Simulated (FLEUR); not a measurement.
# Collinear magnetic orders of Mn3GaC with FLEUR, part 3 of 4

Aim: find out whether Mn3GaC carries moments, and which collinear order costs least.

FLEUR MaX-R8.1; PBE; all-electron FLAPW, Dirac cores, scalar-relativistic bands.

So far. Step 2 (Order 1, typed as ferro +++): After 38 cycles the largest moment stands at 2.00 μB.

**5. Start 4: antiferro q=(0,0,1/2) +--++-**

An opposed order shows whether neighbours prefer unlike signs.

The cell is doubled to 10 atoms to hold this order. The mesh is halved along the doubled vector, so that both cells sample the same points. The k list default-1 (kpts.xml, not shown) is a Γ-centred 8×8×4 mesh.

inp.xml

```
<?xml version="1.0" encoding="UTF-8" standalone="no"?>
<fleurInput fleurInputVersion="0.39">
   <comment>
      Mn3GaC
   </comment>
   <calculationSetup>
      <cutoffs Kmax="4.4" Gmax="13.2" GmaxXC="13.2" numbands="0"/>
      <scfLoop itmax="90" minDistance="0.00002" maxIterBroyd="15" imix="Anderson" alpha="0.05" precondParam="0.0" spinf="2.0" sdNocoIR="T"/>
      <coreElectrons ctail="T" frcor="F" kcrel="0" coretail_lmax="0"/>
      <xcFunctional name="pbe" relativisticCorrections="F"/>
      <magnetism jspins="2"/>
      <soc l_soc="F" theta="0.0" phi="0.0" spav="F"/>
      <expertModes spex="0" secvar="F"/>
      <geometryOptimization l_f="F" forcealpha="1.0" forcemix="BFGS" epsdisp="0.00001" epsforce="0.00001"/>
      <ldaU l_linMix="F" mixParam="0.05" spinf="1.0"/>
   </calculationSetup>
   <cell>
      <bzIntegration valenceElectrons="124.0" mode="hist" fermiSmearingEnergy="0.00183747">
         <kPointListSelection listName="default-1"/>
         <xi:include xmlns:xi="http://www.w3.org/2001/XInclude" href="kpts.xml"> </xi:include>
      </bzIntegration>
      <xi:include xmlns:xi="http://www.w3.org/2001/XInclude" href="sym.xml"> </xi:include>
      <bulkLattice scale="1.0">
         <bravaisMatrix>
            <row-1>    7.3623729814415997     0.0000000000000000     0.0000000000000000</row-1>
            <row-2>    0.0000000000000000     7.3623729814415997     0.0000000000000000</row-2>
            <row-3>    0.0000000000000000     0.0000000000000000    14.7247459628831994</row-3>
         </bravaisMatrix>
      </bulkLattice>
   </cell>
   <atomSpecies>
      <species name="Manganese 3.502" element="Mn" atomicNumber="25">
         <mtSphere radius="2.29" gridPoints="757" logIncrement="0.016"/>
         <atomicCutoffs lmax="8" lnonsphr="6"/>
         <electronConfig flipSpins="F">
            <coreConfig>(1s1/2) (2s1/2) (2p1/2) (2p3/2)</coreConfig>
            <valenceConfig>(3s1/2) (3p1/2) (3p3/2) (4s1/2) (3d3/2) (3d5/2)</valenceConfig>
            <stateOccupation state="(3d3/2)" spinUp="1.251" spinDown="0.749"/>
            <stateOccupation state="(3d5/2)" spinUp="3.0" spinDown="0.0"/>
         </electronConfig>
         <energyParameters s="4" p="4" d="3" f="4"/>
         <lo type="SCLO" l="0" n="3" eDeriv="0"/>
         <lo type="SCLO" l="1" n="3" eDeriv="0"/>
      </species>
      <species name="Manganese -3.502" element="Mn" atomicNumber="25">
         <mtSphere radius="2.29" gridPoints="757" logIncrement="0.016"/>
         <atomicCutoffs lmax="8" lnonsphr="6"/>
         <electronConfig flipSpins="F">
            <coreConfig>(1s1/2) (2s1/2) (2p1/2) (2p3/2)</coreConfig>
            <valenceConfig>(3s1/2) (3p1/2) (3p3/2) (4s1/2) (3d3/2) (3d5/2)</valenceConfig>
            <stateOccupation state="(3d3/2)" spinUp="0.749" spinDown="1.251"/>
            <stateOccupation state="(3d5/2)" spinUp="0.0" spinDown="3.0"/>
         </electronConfig>
         <energyParameters s="4" p="4" d="3" f="4"/>
         <lo type="SCLO" l="0" n="3" eDeriv="0"/>
         <lo type="SCLO" l="1" n="3" eDeriv="0"/>
      </species>
      <species name="Gallium (Ga)" element="Ga" atomicNumber="31">
         <mtSphere radius="2.78" gridPoints="919" logIncrement="0.014"/>
         <atomicCutoffs lmax="10" lnonsphr="8"/>
         <electronConfig flipSpins="F">
            <coreConfig>(1s1/2) (2s1/2) (2p1/2) (2p3/2) (3s1/2) (3p1/2) (3p3/2)</coreConfig>
            <valenceConfig>(4s1/2) (3d3/2) (3d5/2) (4p1/2) (4p3/2)</valenceConfig>
            <stateOccupation state="(4p1/2)" spinUp="0.166667" spinDown="0.166667"/>
            <stateOccupation state="(4p3/2)" spinUp="0.333333" spinDown="0.333333"/>
         </electronConfig>
         <energyParameters s="4" p="4" d="3" f="4"/>
      </species>
      <species name="Carbon (C)" element="C" atomicNumber="6">
         <mtSphere radius="1.3" gridPoints="431" logIncrement="0.024"/>
         <atomicCutoffs lmax="6" lnonsphr="4"/>
         <electronConfig flipSpins="F">
            <coreConfig>(1s1/2)</coreConfig>
            <valenceConfig>(2s1/2) (2p1/2) (2p3/2)</valenceConfig>
            <stateOccupation state="(2p1/2)" spinUp="0.333333" spinDown="0.333333"/>
            <stateOccupation state="(2p3/2)" spinUp="0.666667" spinDown="0.666667"/>
         </electronConfig>
         <energyParameters s="2" p="2" d="3" f="4"/>
      </species>
   </atomSpecies>
   <atomGroups>
      <atomGroup species="Manganese 3.502">
         <relPos label="                   1">.0000000000 1.000/2.000 1.000/4.000</relPos>
         <relPos label="                   4">1.000/2.000 .0000000000 -1.000/4.000</relPos>
         <force calculate="T" relaxXYZ="TTT"/>
      </atomGroup>
      <atomGroup species="Manganese -3.502">
         <relPos label="                   2">.0000000000 1.000/2.000 -1.000/4.000</relPos>
         <relPos label="                   3">1.000/2.000 .0000000000 1.000/4.000</relPos>
         <force calculate="T" relaxXYZ="TTT"/>
      </atomGroup>
      <atomGroup species="Manganese 3.502">
         <relPos label="                   5">1.000/2.000 1.000/2.000 .0000000000</relPos>
         <force calculate="T" relaxXYZ="TTT"/>
      </atomGroup>
      <atomGroup species="Manganese -3.502">
         <relPos label="                   6">1.000/2.000 1.000/2.000 1.000/2.000</relPos>
         <force calculate="T" relaxXYZ="TTT"/>
      </atomGroup>
      <atomGroup species="Gallium (Ga)">
         <relPos label="                   7">.0000000000 .0000000000 .0000000000</relPos>
         <force calculate="T" relaxXYZ="TTT"/>
      </atomGroup>
      <atomGroup species="Gallium (Ga)">
         <relPos label="                   8">.0000000000 .0000000000 1.000/2.000</relPos>
         <force calculate="T" relaxXYZ="TTT"/>
      </atomGroup>
      <atomGroup species="Carbon (C)">
         <relPos label="                   9">1.000/2.000 1.000/2.000 1.000/4.000</relPos>
         <relPos label="                  10">1.000/2.000 1.000/2.000 -1.000/4.000</relPos>
         <force calculate="T" relaxXYZ="TTT"/>
      </atomGroup>
   </atomGroups>
   <output dos="F" band="F" slice="F">
      <bandDOS minEnergy="-.5*Htr" maxEnergy="0.5*Htr" sigma="0.015" storeEVData="T"/>
      <plotting iplot="0" polar="F">
         <plot TwoD="T" vec1="  1.0  0.0  0.0" vec2="  0.0  1.0  0.0" vec3="  0.0  0.0  1.0" zero="  0.0  0.0  0.0" file="plot"/>
      </plotting>
      <moessbauerParams electricFieldGradient="F" isomerShift="F" coreHyperfine="F" valenceHyperfine="F"/>
   </output>
</fleurInput>
```

crystal.txt

```
Mn3GaC
&input film=F cartesian=F /
3.89600000000  0.00000000000  0.00000000000
0.00000000000  3.89600000000  0.00000000000
0.00000000000  0.00000000000  7.79200000000
1.8897261246
1.0 1.0 1.0

10
25 0.00000000000  0.50000000000  0.25000000000 : 3.502
25 0.00000000000  0.50000000000  0.75000000000 : -3.502
25 0.50000000000  0.00000000000  0.25000000000 : -3.502
25 0.50000000000  0.00000000000  0.75000000000 : 3.502
25 0.50000000000  0.50000000000  0.00000000000 : 3.502
25 0.50000000000  0.50000000000  0.50000000000 : -3.502
31 0.00000000000  0.00000000000  0.00000000000
31 0.00000000000  0.00000000000  0.50000000000
6 0.50000000000  0.50000000000  0.25000000000
6 0.50000000000  0.50000000000  0.75000000000

&kpt div1=8 div2=8 div3=4 gamma=T /
```

Run with:

```console
$ OMP_NUM_THREADS=1 inpgen -f crystal.txt > inpgen.log  # inp.xml is then edited as shown
$ OMP_NUM_THREADS=1 mpirun -n 8 fleur_MPI > fleur.log
```

The log of the run:

```text
[banner, memory and clock lines left out]
Welcome to FLEUR        (www.flapw.de)
      MaX-Release 8.1          (www.max-centre.eu)

 ========== k-point set info ==========
 Selected k-point list: default-1
 k-point list type: mesh
 0 x 0 x 0
 Number of k points: 48

 [... set-up left out ...]
 Iteration:     1   Distance:      22.72462985 me/bohr^3
 Iteration:     2   Distance:      19.01473770 me/bohr^3
 Iteration:     3   Distance:      11.21434698 me/bohr^3
 Iteration:     4   Distance:      10.91873258 me/bohr^3
 Iteration:     5   Distance:       8.70305450 me/bohr^3
[...]
<sumOfEigenvalues value="    -6272.5294018355">
               <coreElectrons value="-6210.0316649914"/>
               <valenceElectrons value="-62.4977368441"/>
            </sumOfEigenvalues>
         [... left out ...]
            <freeEnergy value="-10916.4026476239"/>
            <extrapolationTo0K value="-10916.4011932116"/>
         </totalEnergy>
         <densityConvergence units="me/bohr^3">
            <chargeDensity spin="1" distance="0.2750795333"/>
            <chargeDensity spin="2" distance="0.3086980141"/>
            <overallChargeDensity distance="0.2807036552"/>
            <spinDensity distance="0.5129638242"/>
         </densityConvergence>
      </iteration>
```

The job ended after 10 min (8 MPI ranks of Intel Xeon Platinum 8488C (Sapphire Rapids), shared host; peak memory 1.6 GiB).

The run was cut off at its time limit.

After 21 cycles the density distance stands at 0.51 me/bohr³, still falling.

**6. Run 5 (antiferro q=(1/2,1/2,1/2) +-+-+-)**

Another pattern of signs weighs the neighbour shells otherwise.

The cell is doubled to 10 atoms to hold this order. The mesh is halved along the doubled vector, so that both cells sample the same points. The k list default-1 (kpts.xml, not shown) is a Γ-centred 4×8×8 mesh.

inp.xml: that of step 5 with these lines changed.

```diff
@@ -24,5 +24,5 @@
          <bravaisMatrix>
-            <row-1>    7.3623729814415997     0.0000000000000000     0.0000000000000000</row-1>
-            <row-2>    0.0000000000000000     7.3623729814415997     0.0000000000000000</row-2>
-            <row-3>    0.0000000000000000     0.0000000000000000    14.7247459628831994</row-3>
+            <row-1>   14.7247459628831994     0.0000000000000000     0.0000000000000000</row-1>
+            <row-2>    7.3623729814415997     7.3623729814415997     0.0000000000000000</row-2>
+            <row-3>    7.3623729814415997     0.0000000000000000     7.3623729814415997</row-3>
          </bravaisMatrix>
@@ -82,4 +82,3 @@
       <atomGroup species="Manganese 3.502">
-         <relPos label="                   1">.0000000000 1.000/2.000 1.000/4.000</relPos>
-         <relPos label="                   4">1.000/2.000 .0000000000 -1.000/4.000</relPos>
+         <relPos label="                   1">1.000/2.000 1.000/2.000 1.000/2.000</relPos>
          <force calculate="T" relaxXYZ="TTT"/>
@@ -87,4 +86,3 @@
       <atomGroup species="Manganese -3.502">
-         <relPos label="                   2">.0000000000 1.000/2.000 -1.000/4.000</relPos>
-         <relPos label="                   3">1.000/2.000 .0000000000 1.000/4.000</relPos>
+         <relPos label="                   2">.0000000000 1.000/2.000 1.000/2.000</relPos>
          <force calculate="T" relaxXYZ="TTT"/>
@@ -92,3 +90,4 @@
       <atomGroup species="Manganese 3.502">
-         <relPos label="                   5">1.000/2.000 1.000/2.000 .0000000000</relPos>
+         <relPos label="                   3">.0000000000 .0000000000 1.000/2.000</relPos>
+         <relPos label="                   5">.0000000000 1.000/2.000 .0000000000</relPos>
          <force calculate="T" relaxXYZ="TTT"/>
@@ -96,3 +95,4 @@
       <atomGroup species="Manganese -3.502">
-         <relPos label="                   6">1.000/2.000 1.000/2.000 1.000/2.000</relPos>
+         <relPos label="                   4">1.000/2.000 .0000000000 1.000/2.000</relPos>
+         <relPos label="                   6">1.000/2.000 1.000/2.000 .0000000000</relPos>
          <force calculate="T" relaxXYZ="TTT"/>
@@ -104,3 +104,3 @@
       <atomGroup species="Gallium (Ga)">
-         <relPos label="                   8">.0000000000 .0000000000 1.000/2.000</relPos>
+         <relPos label="                   8">1.000/2.000 .0000000000 .0000000000</relPos>
          <force calculate="T" relaxXYZ="TTT"/>
@@ -108,4 +108,4 @@
       <atomGroup species="Carbon (C)">
-         <relPos label="                   9">1.000/2.000 1.000/2.000 1.000/4.000</relPos>
-         <relPos label="                  10">1.000/2.000 1.000/2.000 -1.000/4.000</relPos>
+         <relPos label="                   9">-1.000/4.000 1.000/2.000 1.000/2.000</relPos>
+         <relPos label="                  10">1.000/4.000 1.000/2.000 1.000/2.000</relPos>
          <force calculate="T" relaxXYZ="TTT"/>
```

crystal.txt

```
Mn3GaC
&input film=F cartesian=F /
7.79200000000  0.00000000000  0.00000000000
3.89600000000  3.89600000000  0.00000000000
3.89600000000  0.00000000000  3.89600000000
1.8897261246
1.0 1.0 1.0

10
25 0.50000000000  0.50000000000  0.50000000000 : 3.502
25 0.00000000000  0.50000000000  0.50000000000 : -3.502
25 0.00000000000  0.00000000000  0.50000000000 : 3.502
25 0.50000000000  0.00000000000  0.50000000000 : -3.502
25 0.00000000000  0.50000000000  0.00000000000 : 3.502
25 0.50000000000  0.50000000000  0.00000000000 : -3.502
31 0.00000000000  0.00000000000  0.00000000000
31 0.50000000000  0.00000000000  0.00000000000
6 0.75000000000  0.50000000000  0.50000000000
6 0.25000000000  0.50000000000  0.50000000000

&kpt div1=4 div2=8 div3=8 gamma=T /
```

The log of the run:

```text
[banner, memory and clock lines left out]
Welcome to FLEUR        (www.flapw.de)
      MaX-Release 8.1          (www.max-centre.eu)

 ========== k-point set info ==========
 Selected k-point list: default-1
 k-point list type: mesh
 0 x 0 x 0
 Number of k points: 80

 [... set-up left out ...]
 Iteration:     1   Distance:      22.83445639 me/bohr^3
 Iteration:     2   Distance:      19.23290837 me/bohr^3
 Iteration:     3   Distance:      11.69236354 me/bohr^3
 Iteration:     4   Distance:      11.23364450 me/bohr^3
 Iteration:     5   Distance:       8.76911785 me/bohr^3
[...]
<sumOfEigenvalues value="    -6273.0908163613">
               <coreElectrons value="-6210.3150964094"/>
               <valenceElectrons value="-62.7757199519"/>
            </sumOfEigenvalues>
         [... left out ...]
            <freeEnergy value="-10916.4069355189"/>
            <extrapolationTo0K value="-10916.4053388622"/>
         </totalEnergy>
         <densityConvergence units="me/bohr^3">
            <chargeDensity spin="1" distance="0.2175893091"/>
            <chargeDensity spin="2" distance="0.2153762195"/>
            <overallChargeDensity distance="0.2564232530"/>
            <spinDensity distance="0.3488712686"/>
         </densityConvergence>
      </iteration>
```

The job ended after 9.7 min (8 MPI ranks; peak memory 1.8 GiB).

The run was cut off at its time limit.

After 19 cycles the density distance stands at 0.35 me/bohr³, still falling.

**7. Order 6, typed as ferri ++-**

Another pattern of signs weighs the neighbour shells otherwise.

The k list default-1 (kpts.xml, not shown) is a Γ-centred 8×8×8 mesh.

inp.xml: that of step 6 with these lines changed.

```diff
@@ -17,3 +17,3 @@
    <cell>
-      <bzIntegration valenceElectrons="124.0" mode="hist" fermiSmearingEnergy="0.00183747">
+      <bzIntegration valenceElectrons="62.0" mode="hist" fermiSmearingEnergy="0.00183747">
          <kPointListSelection listName="default-1"/>
@@ -24,5 +24,5 @@
          <bravaisMatrix>
-            <row-1>   14.7247459628831994     0.0000000000000000     0.0000000000000000</row-1>
-            <row-2>    7.3623729814415997     7.3623729814415997     0.0000000000000000</row-2>
-            <row-3>    7.3623729814415997     0.0000000000000000     7.3623729814415997</row-3>
+            <row-1>    7.3623729814415997     0.0000000000000000     0.0000000000000000</row-1>
+            <row-2>    0.0000000000000000     7.3623729814415997     0.0000000000000000</row-2>
+            <row-3>    0.0000000000000000     0.0000000000000000     7.3623729814415997</row-3>
          </bravaisMatrix>
@@ -82,3 +82,4 @@
       <atomGroup species="Manganese 3.502">
-         <relPos label="                   1">1.000/2.000 1.000/2.000 1.000/2.000</relPos>
+         <relPos label="                   1">.0000000000 1.000/2.000 1.000/2.000</relPos>
+         <relPos label="                   2">1.000/2.000 .0000000000 1.000/2.000</relPos>
          <force calculate="T" relaxXYZ="TTT"/>
@@ -86,13 +87,3 @@
       <atomGroup species="Manganese -3.502">
-         <relPos label="                   2">.0000000000 1.000/2.000 1.000/2.000</relPos>
-         <force calculate="T" relaxXYZ="TTT"/>
-      </atomGroup>
-      <atomGroup species="Manganese 3.502">
-         <relPos label="                   3">.0000000000 .0000000000 1.000/2.000</relPos>
-         <relPos label="                   5">.0000000000 1.000/2.000 .0000000000</relPos>
-         <force calculate="T" relaxXYZ="TTT"/>
-      </atomGroup>
-      <atomGroup species="Manganese -3.502">
-         <relPos label="                   4">1.000/2.000 .0000000000 1.000/2.000</relPos>
-         <relPos label="                   6">1.000/2.000 1.000/2.000 .0000000000</relPos>
+         <relPos label="                   3">1.000/2.000 1.000/2.000 .0000000000</relPos>
          <force calculate="T" relaxXYZ="TTT"/>
@@ -100,7 +91,3 @@
       <atomGroup species="Gallium (Ga)">
-         <relPos label="                   7">.0000000000 .0000000000 .0000000000</relPos>
-         <force calculate="T" relaxXYZ="TTT"/>
-      </atomGroup>
-      <atomGroup species="Gallium (Ga)">
-         <relPos label="                   8">1.000/2.000 .0000000000 .0000000000</relPos>
+         <relPos label="                   4">.0000000000 .0000000000 .0000000000</relPos>
          <force calculate="T" relaxXYZ="TTT"/>
@@ -108,4 +95,3 @@
       <atomGroup species="Carbon (C)">
-         <relPos label="                   9">-1.000/4.000 1.000/2.000 1.000/2.000</relPos>
-         <relPos label="                  10">1.000/4.000 1.000/2.000 1.000/2.000</relPos>
+         <relPos label="                   5">1.000/2.000 1.000/2.000 1.000/2.000</relPos>
          <force calculate="T" relaxXYZ="TTT"/>
```

crystal.txt

```
Mn3GaC
&input film=F cartesian=F /
3.89600000000  0.00000000000  0.00000000000
0.00000000000  3.89600000000  0.00000000000
0.00000000000  0.00000000000  3.89600000000
1.8897261246
1.0 1.0 1.0

5
25 0.00000000000  0.50000000000  0.50000000000 : 3.502
25 0.50000000000  0.00000000000  0.50000000000 : 3.502
25 0.50000000000  0.50000000000  0.00000000000 : -3.502
31 0.00000000000  0.00000000000  0.00000000000
6 0.50000000000  0.50000000000  0.50000000000

&kpt div1=8 div2=8 div3=8 gamma=T /
```

The log of the run:

```text
[banner, memory and clock lines left out]
Welcome to FLEUR        (www.flapw.de)
      MaX-Release 8.1          (www.max-centre.eu)

 ========== k-point set info ==========
 Selected k-point list: default-1
 k-point list type: mesh
 0 x 0 x 0
 Number of k points: 80

 [... set-up left out ...]
 Iteration:     1   Distance:      23.26016191 me/bohr^3
 Iteration:     2   Distance:      19.48444478 me/bohr^3
 Iteration:     3   Distance:      10.35619785 me/bohr^3
 Iteration:     4   Distance:       9.99500353 me/bohr^3
 Iteration:     5   Distance:       8.71300145 me/bohr^3
[...]
<sumOfEigenvalues value="    -3136.5509833171">
               <coreElectrons value="-3105.1715437203"/>
               <valenceElectrons value="-31.3794395967"/>
            </sumOfEigenvalues>
         [... left out ...]
            <freeEnergy value="-5458.2015223153"/>
            <extrapolationTo0K value="-5458.2009432083"/>
         </totalEnergy>
         <densityConvergence units="me/bohr^3">
            <chargeDensity spin="1" distance="0.0000105547"/>
            <chargeDensity spin="2" distance="0.0000091003"/>
            <overallChargeDensity distance="0.0000056576"/>
            <spinDensity distance="0.0000188792"/>
         </densityConvergence>
      </iteration>
```

The job ended after 3.7 min (8 MPI ranks; peak memory 0.76 GiB).

This step gave:

```
free energy                                                       : -148525.2298 eV
program's band gap on this mesh (in a metal only a level spacing) : 0.005097 eV
magnetization                                                     : 0.6139 μB
final state                                                       : ferrimagnetic
largest moment                                                    : 2.460 μB
```

It lies 16.8 meV a seeded atom over the first start, and its largest moment is 2.46 μB against 2.00 μB.

(Part 3 of 4 ends here.)

[Logs and program files are shortened in this print: banners, set-up blocks, solver, clock and traceback lines can be left out without a mark of their own.]

[Logs are printed without paths, hosts, clocks, repeated set-up lines and the standing remarks that a program may print on its own settings, such as how far it seeks lower states.]

[Hosts, paths, dates, database ids (printed as entryN), source tags and the programs' standing remarks are cut or masked in the printed files.]

[Where a cell is said to come from a database of computed structures, the database is the Materials Project.]
